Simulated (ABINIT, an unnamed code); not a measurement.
## Tb (P6_3/mmc): phonons and their coupling to the electrons

How strong is the electron-phonon coupling in Tb (P6_3/mmc)?

Program: ABINIT 10.8.3. Level of theory: DFT PBE, scalar-relativistic, plane waves, PseudoDojo norm-conserving, 4f in core pseudopotentials. Results are calculated unless marked as measured.

## 1. The starting structure

Symmetry: P6_3/mmc, No. 194, hexagonal system. The conventional cell has a = 3.601 Å, b = 3.601 Å, c = 5.694 Å, α = 90.00°, β = 90.00°, γ = 120.00°. Nearest to Tb lie 12 Tb at 3.53 to 3.60 Å.

As a file:

```cif
data_structure
_symmetry_space_group_name_H-M 'P 1'
_symmetry_Int_Tables_number 1
_cell_length_a 3.6010
_cell_length_b 3.6010
_cell_length_c 5.6936
_cell_angle_alpha 90.000
_cell_angle_beta 90.000
_cell_angle_gamma 120.000
_cell_volume 63.94
loop_
_atom_site_label
_atom_site_type_symbol
_atom_site_fract_x
_atom_site_fract_y
_atom_site_fract_z
_atom_site_occupancy
Tb1 Tb 0.33333 0.66667 0.25000 1
Tb2 Tb 0.66667 0.33333 0.75000 1
```

## 2. A probe with smearing

A first run with smearing and empty bands tells whether the crystal has a gap, which decides between fixed occupations and smearing later on.

Contents of probe.abi:

```
# ground state
tolvrs 1.0d-08
prtden 1
prtwf 1

# basis, mesh and filling
ecut 21.0
ngkpt 6 6 4
nshiftk 1
shiftk 0.0 0.0 0.0
istwfk *1
occopt 7
tsmear 0.005
nband 18
nstep 100
diemac 9.0
prtebands 0
prtgsr 0

# cell and atoms
acell 3*1.0 Angstrom
rprim 
    3.601 0.0 0.0
    -1.8005 3.118557479 0.0
    0.0 0.0 5.6936
ntypat 1
znucl 65
natom 2
typat 1 1
xred 
    1/3 2/3 0.25
    2/3 1/3 0.75
pp_dirpath "./pseudo"
pseudos "Tb.upf"
```

Run with:

```bash
$ OMP_NUM_THREADS=1 mpirun -n 4 abinit probe.abi > probe.log
```

Numbers of over 12 decimals in the logs are rounded to 6 here.

probe.abo, the main output file:

```text
[banners, grids, parts of the stress and lines that vanish by symmetry left out]
- input  file    -> probe.abi
- output file    -> probe.abo
- root for input  files -> probei
[...]
Symmetries : space group P6_3/m m c (#194); Bravais hP (primitive hexag.)
[...]
mpw =        2020          nfft =       43200          nkpt =          21
[...]
== DATASET  1 ==================================================================
[...]
cutoff_energies: {ecut:  21.0, pawecutdg:  -1.0, }
[...]
ETOT  1  -85.254990183569    -8.525E+01 3.852E-02 4.375E+00
 ETOT  2  -85.290621189081    -3.563E-02 3.821E-03 2.512E-01
 ETOT  3  -85.290699938287    -7.875E-05 1.232E-03 2.136E-03
 ETOT  4  -85.290700415809    -4.775E-07 7.514E-04 2.953E-05
 ETOT  5  -85.290700424637    -8.828E-09 3.088E-04 4.041E-07
 ETOT  6  -85.290700424714    -7.712E-11 2.107E-04 2.637E-09
 At SCF step    6       vres2   =  2.64E-09 < tolvrs=  1.00E-08 =>converged.
[...]
sigma(1 1)=  5.70583264E-06  sigma(3 2)=  0.00000000E+00
  sigma(2 2)=  5.70583276E-06  sigma(3 1)=  0.00000000E+00
  sigma(3 3)=  2.15230888E-05  sigma(2 1)=  0.00000000E+00
[...]
convergence: {deltae: -7.712E-11, res2:  2.637E-09, residm:  2.107E-04, diffor: null, }
etotal    :  -8.52907004E+01
[...]
sigma(1 1)=  5.70583264E-06  sigma(3 2)=  0.00000000E+00
  sigma(2 2)=  5.70583276E-06  sigma(3 1)=  0.00000000E+00
  sigma(3 3)=  2.15230888E-05  sigma(2 1)=  0.00000000E+00
[...]
- sigma(1 1)=  1.67871392E-01  sigma(3 2)=  0.00000000E+00
- sigma(2 2)=  1.67871396E-01  sigma(3 1)=  0.00000000E+00
- sigma(3 3)=  6.33231134E-01  sigma(2 1)=  0.00000000E+00
[...]
fcart     -4.4515337384E-29 -3.7123582921E-29 -0.0000000000E+00
           strten      5.7058326418E-06  5.7058327632E-06  2.1523088787E-05
================================================================================

[key lines of the parts left out:]
pressure_GPa:  -3.2299E-01
```

Run time: 7.2 s. Hardware: 4 MPI ranks of Arm Neoverse V1, shared host.

Numbers from this step:

```yaml
volume_per_atom: 31.97 Å³
pressure: -0.3230 GPa
gap_on_the_k_mesh: 0 eV
```

No gap opens on this mesh, so smearing is kept; the printed pressure holds the stress of the finite basis too.

## 3. Relaxing the cell and atoms

The harmonic expansion needs vanishing forces, and a free crystal bears no stress, so cell and atoms are brought to rest. Stress is more sensitive to the basis than forces are: the last 3 Ha under the cutoff are smoothed with ecutsm, and the cutoff is raised above that of the later runs.

Contents of relax.abi:

```
# relaxation
ionmov 2
optcell 2
dilatmx 1.08
ntime 40
tolmxf 1.0d-05
tolvrs 1.0d-14
prtwf 0
prtden 0
chksymtnons 0

# basis, mesh and filling
ecut 27.0
ecutsm 3.0
ngkpt 9 9 6
nshiftk 1
shiftk 0.0 0.0 0.0
istwfk *1
occopt 7
tsmear 0.01
nband 18
nstep 100
diemac 1000000.0
prtebands 0
prtgsr 0

# cell and atoms
acell 3*1.0 Angstrom
rprim 
    3.601 0.0 0.0
    -1.8005 3.118557479 0.0
    0.0 0.0 5.6936
ntypat 1
znucl 65
natom 2
typat 1 1
xred 
    1/3 2/3 0.25
    2/3 1/3 0.75
pp_dirpath "./pseudo"
pseudos "Tb.upf"
```

Run with:

```bash
$ OMP_NUM_THREADS=1 mpirun -n 4 abinit relax.abi > relax.log
```

relax.abo, the main output file:

```text
[banners, grids, parts of the stress and lines that vanish by symmetry left out]
- input  file    -> relax.abi
- output file    -> relax.abo
- root for input  files -> relaxi
[...]
Symmetries : space group P6_3/m m c (#194); Bravais hP (primitive hexag.)
[...]
mpw =        3675          nfft =       77760          nkpt =          48
[...]
== DATASET  1 ==================================================================
[...]
cutoff_energies: {ecut:  27.0, pawecutdg:  -1.0, }
[...]
ETOT  1  -85.259031747955    -8.526E+01 3.855E-02 6.047E+00
 ETOT  2  -85.293098195835    -3.407E-02 1.354E-02 8.062E-02
 ETOT  3  -85.293113791391    -1.560E-05 3.010E-03 2.380E-03
 ETOT  4  -85.293114056088    -2.647E-07 8.776E-04 2.512E-05
 ETOT  5  -85.293114058821    -2.733E-09 8.116E-04 4.417E-07
[...]
At SCF step   10       vres2   =  1.21E-16 < tolvrs=  1.00E-14 =>converged.
[...]
sigma(1 1)= -1.44530230E-05  sigma(3 2)=  0.00000000E+00
  sigma(2 2)= -1.44530229E-05  sigma(3 1)=  0.00000000E+00
  sigma(3 3)= -2.91716321E-06  sigma(2 1)=  0.00000000E+00
[...]
convergence: {deltae: -1.208E-12, res2:  1.210E-16, residm:  1.763E-05, diffor: null, }
etotal    :  -8.52931141E+01
[...]
ETOT  1  -85.293116671603    -8.529E+01 2.144E-05 1.911E-02
[...]
At SCF step    8       vres2   =  3.60E-16 < tolvrs=  1.00E-14 =>converged.
[...]
sigma(1 1)= -1.30049163E-05  sigma(3 2)=  0.00000000E+00
  sigma(2 2)= -1.30049161E-05  sigma(3 1)=  0.00000000E+00
  sigma(3 3)= -1.97001144E-06  sigma(2 1)=  0.00000000E+00
[...]
convergence: {deltae: -1.450E-12, res2:  3.600E-16, residm:  2.830E-05, diffor: null, }
etotal    :  -8.52931193E+01
[...]
ETOT  1  -85.292946509966    -8.529E+01 2.686E-05 1.415E+00
[...]
At SCF step    9       vres2   =  3.36E-16 < tolvrs=  1.00E-14 =>converged.
[...]
sigma(1 1)= -6.45714248E-07  sigma(3 2)=  0.00000000E+00
  sigma(2 2)= -6.45714129E-07  sigma(3 1)=  0.00000000E+00
  sigma(3 3)=  5.67831421E-06  sigma(2 1)=  0.00000000E+00
[...]
convergence: {deltae:  6.963E-13, res2:  3.358E-16, residm:  8.612E-06, diffor: null, }
etotal    :  -8.52931412E+01
[...]
ETOT  1  -85.293141464026    -8.529E+01 6.259E-06 6.743E-04
[...]
At SCF step    7       vres2   =  4.79E-15 < tolvrs=  1.00E-14 =>converged.
[...]
sigma(1 1)= -4.14471822E-07  sigma(3 2)=  0.00000000E+00
  sigma(2 2)= -4.14471703E-07  sigma(3 1)=  0.00000000E+00
  sigma(3 3)=  5.44140306E-06  sigma(2 1)=  0.00000000E+00
[...]
convergence: {deltae:  4.974E-13, res2:  4.792E-15, residm:  3.547E-06, diffor: null, }
etotal    :  -8.52931416E+01
[...]
ETOT  1  -85.293125555021    -8.529E+01 1.209E-02 9.197E-02
[...]
At SCF step    8       vres2   =  7.71E-15 < tolvrs=  1.00E-14 =>converged.
[...]
sigma(1 1)=  5.68327925E-07  sigma(3 2)=  0.00000000E+00
  sigma(2 2)=  5.68328044E-07  sigma(3 1)=  0.00000000E+00
  sigma(3 3)=  8.19752454E-07  sigma(2 1)=  0.00000000E+00
[...]
convergence: {deltae: -5.258E-13, res2:  7.711E-15, residm:  2.313E-06, diffor: null, }
etotal    :  -8.52931446E+01
[...]
ETOT  1  -85.293144257188    -8.529E+01 4.139E-03 3.281E-03
[...]
At SCF step    7       vres2   =  8.55E-15 < tolvrs=  1.00E-14 =>converged.
[...]
sigma(1 1)=  1.46570535E-07  sigma(3 2)=  0.00000000E+00
  sigma(2 2)=  1.46570655E-07  sigma(3 1)=  0.00000000E+00
  sigma(3 3)=  1.16650845E-07  sigma(2 1)=  0.00000000E+00
[...]
convergence: {deltae:  1.165E-12, res2:  8.554E-15, residm:  1.798E-06, diffor: null, }
etotal    :  -8.52931447E+01
[...]
ETOT  1  -85.293144691209    -8.529E+01 4.895E-06 2.162E-04
[...]
ETOT  6  -85.293144720478     5.258E-13 5.489E-07 1.049E-13
 ETOT  7  -85.293144720479    -7.958E-13 1.742E-07 4.017E-16
 At SCF step    7       vres2   =  4.02E-16 < tolvrs=  1.00E-14 =>converged.
[...]
sigma(1 1)=  3.15019840E-09  sigma(3 2)=  0.00000000E+00
  sigma(2 2)=  3.15031771E-09  sigma(3 1)=  0.00000000E+00
  sigma(3 3)= -2.08105490E-09  sigma(2 1)=  0.00000000E+00
[...]
convergence: {deltae: -7.958E-13, res2:  4.017E-16, residm:  1.742E-07, diffor: null, }
etotal    :  -8.52931447E+01
[...]
At Broyd/MD step   7, gradients are converged :
[...]
sigma(1 1)=  3.15019840E-09  sigma(3 2)=  0.00000000E+00
  sigma(2 2)=  3.15031771E-09  sigma(3 1)=  0.00000000E+00
  sigma(3 3)= -2.08105490E-09  sigma(2 1)=  0.00000000E+00
[...]
- sigma(1 1)=  9.26820368E-05  sigma(3 2)=  0.00000000E+00
- sigma(2 2)=  9.26855469E-05  sigma(3 1)=  0.00000000E+00
- sigma(3 3)= -6.12267490E-05  sigma(2 1)=  0.00000000E+00
[...]
fcart      9.8417620911E-30  2.8410719963E-29 -0.0000000000E+00
           strten      3.1501984007E-09  3.1503177064E-09 -2.0810549005E-09
================================================================================

[key lines of the parts left out:]
pressure_GPa:  -4.1380E-05
Total energy (etotal) [Ha]= -8.52931447204790E+01
```

The job ended after 2.6 min (4 MPI ranks; 10 min of CPU time).

The steps of the relaxation:

```
step  energy less that of the first step (eV)  largest force (eV/Å)  volume (Å³)
   1                                   0.0000                0.0000        63.94
   2                                  -0.0001                0.0000        64.00
   3                                  -0.0007                0.0000        64.52
   4                                  -0.0007                0.0000        64.53
   5                                  -0.0008                0.0000        64.50
   6                                  -0.0008                0.0000        64.47
   7                                  -0.0008                0.0000        64.47
```

```
conventional cell, symmetrised  before  after  change
                         a (Å)   3.601  3.619  +0.5 %
                         b (Å)   3.601  3.619  +0.5 %
                         c (Å)   5.694  5.682  -0.2 %
              volume (Å³/atom)   31.97  32.23  +0.8 %
```

Final coordinates:

```
Tb
1.0
     3.61949    0.00000    0.00000
    -1.80975    3.13457    0.00000
     0.00000    0.00000    5.68218
Tb
2
Direct
  0.33333 0.66667 0.25000
  0.66667 0.33333 0.75000
```

Numbers from this step:

```
volume per atom : 32.23 Å³
pressure        : -4.14e-5 GPa
```

The volume changes by +0.8 % in this run and stands +0.8 % from the first cell.

## 4. Ground state

The response is built on these wavefunctions, so the potential is converged far more tightly than an energy would need. Smearing stays on, as the first look found no gap above 0.3 eV.

Contents of gs.abi:

```
# ground state
tolvrs 1.0d-16
prtden 1
prtwf 1

# basis, mesh and filling
ecut 21.0
ngkpt 9 9 6
nshiftk 1
shiftk 0.0 0.0 0.0
istwfk *1
occopt 7
tsmear 0.01
nband 18
nstep 100
diemac 1000000.0
prtebands 0
prtgsr 0

# cell and atoms
acell 3*1.0 Angstrom
rprim 
    3.61949028 0.0 0.0
    -1.80974514 3.134570531 0.0
    0.0 0.0 5.682184591
ntypat 1
znucl 65
natom 2
typat 1 1
xred 
    1/3 2/3 0.25
    2/3 1/3 0.75
pp_dirpath "./pseudo"
pseudos "Tb.upf"
```

Run with:

```bash
$ OMP_NUM_THREADS=1 mpirun -n 4 abinit gs.abi > gs.log
```

gs.abo, the main output file:

```text
[banners, grids, parts of the stress and lines that vanish by symmetry left out]
- input  file    -> gs.abi
- output file    -> gs.abo
- root for input  files -> gsi
[...]
Symmetries : space group P6_3/m m c (#194); Bravais hP (primitive hexag.)
[...]
mpw =        2031          nfft =       43200          nkpt =          48
[...]
== DATASET  1 ==================================================================
[...]
cutoff_energies: {ecut:  21.0, pawecutdg:  -1.0, }
[...]
ETOT  1  -85.261982624133    -8.526E+01 4.223E-02 3.812E+00
 ETOT  2  -85.292323753174    -3.034E-02 9.960E-03 7.081E-02
 ETOT  3  -85.292348689819    -2.494E-05 7.268E-04 7.948E-04
 ETOT  4  -85.292348813340    -1.235E-07 4.509E-04 1.674E-05
 ETOT  5  -85.292348817431    -4.091E-09 1.405E-04 3.369E-07
[...]
ETOT  9  -85.292348817505     4.832E-13 4.619E-05 7.166E-15
 ETOT 10  -85.292348817506    -5.400E-13 3.916E-05 7.169E-17
 At SCF step   10       vres2   =  7.17E-17 < tolvrs=  1.00E-16 =>converged.
[...]
sigma(1 1)=  2.12717467E-05  sigma(3 2)=  0.00000000E+00
  sigma(2 2)=  2.12717476E-05  sigma(3 1)=  0.00000000E+00
  sigma(3 3)=  2.10764531E-05  sigma(2 1)=  0.00000000E+00
[...]
convergence: {deltae: -5.400E-13, res2:  7.169E-17, residm:  3.916E-05, diffor: null, }
etotal    :  -8.52923488E+01
[...]
sigma(1 1)=  2.12717467E-05  sigma(3 2)=  0.00000000E+00
  sigma(2 2)=  2.12717476E-05  sigma(3 1)=  0.00000000E+00
  sigma(3 3)=  2.10764531E-05  sigma(2 1)=  0.00000000E+00
[...]
- sigma(1 1)=  6.25836394E-01  sigma(3 2)=  0.00000000E+00
- sigma(2 2)=  6.25836423E-01  sigma(3 1)=  0.00000000E+00
- sigma(3 3)=  6.20090659E-01  sigma(2 1)=  0.00000000E+00
[...]
fcart     -2.3620229004E-28  4.5457151915E-29  1.9590925832E-31
           strten      2.1271746656E-05  2.1271747646E-05  2.1076453095E-05
================================================================================

[key lines of the parts left out:]
pressure_GPa:  -6.2392E-01
```

Elapsed: 17 s, on 4 MPI ranks.

Read from the output:

```yaml
pressure: -0.6239 GPa
```

The cell stands at -0.62 GPa: the relaxation ran with a smoothed and higher cutoff, and the difference is a stress of the finite basis.

(Continued in part 2 of 6.)

[Host names and launcher messages were left out of these logs when they were recorded.]

[Logs are printed without paths, hosts, clocks, repeated set-up lines and the standing remarks that a program may print on its own settings, such as how far it seeks lower states.]

[Hosts, paths, dates, database ids (printed as entryN), source tags and the programs' standing remarks are cut or masked in the printed files.]
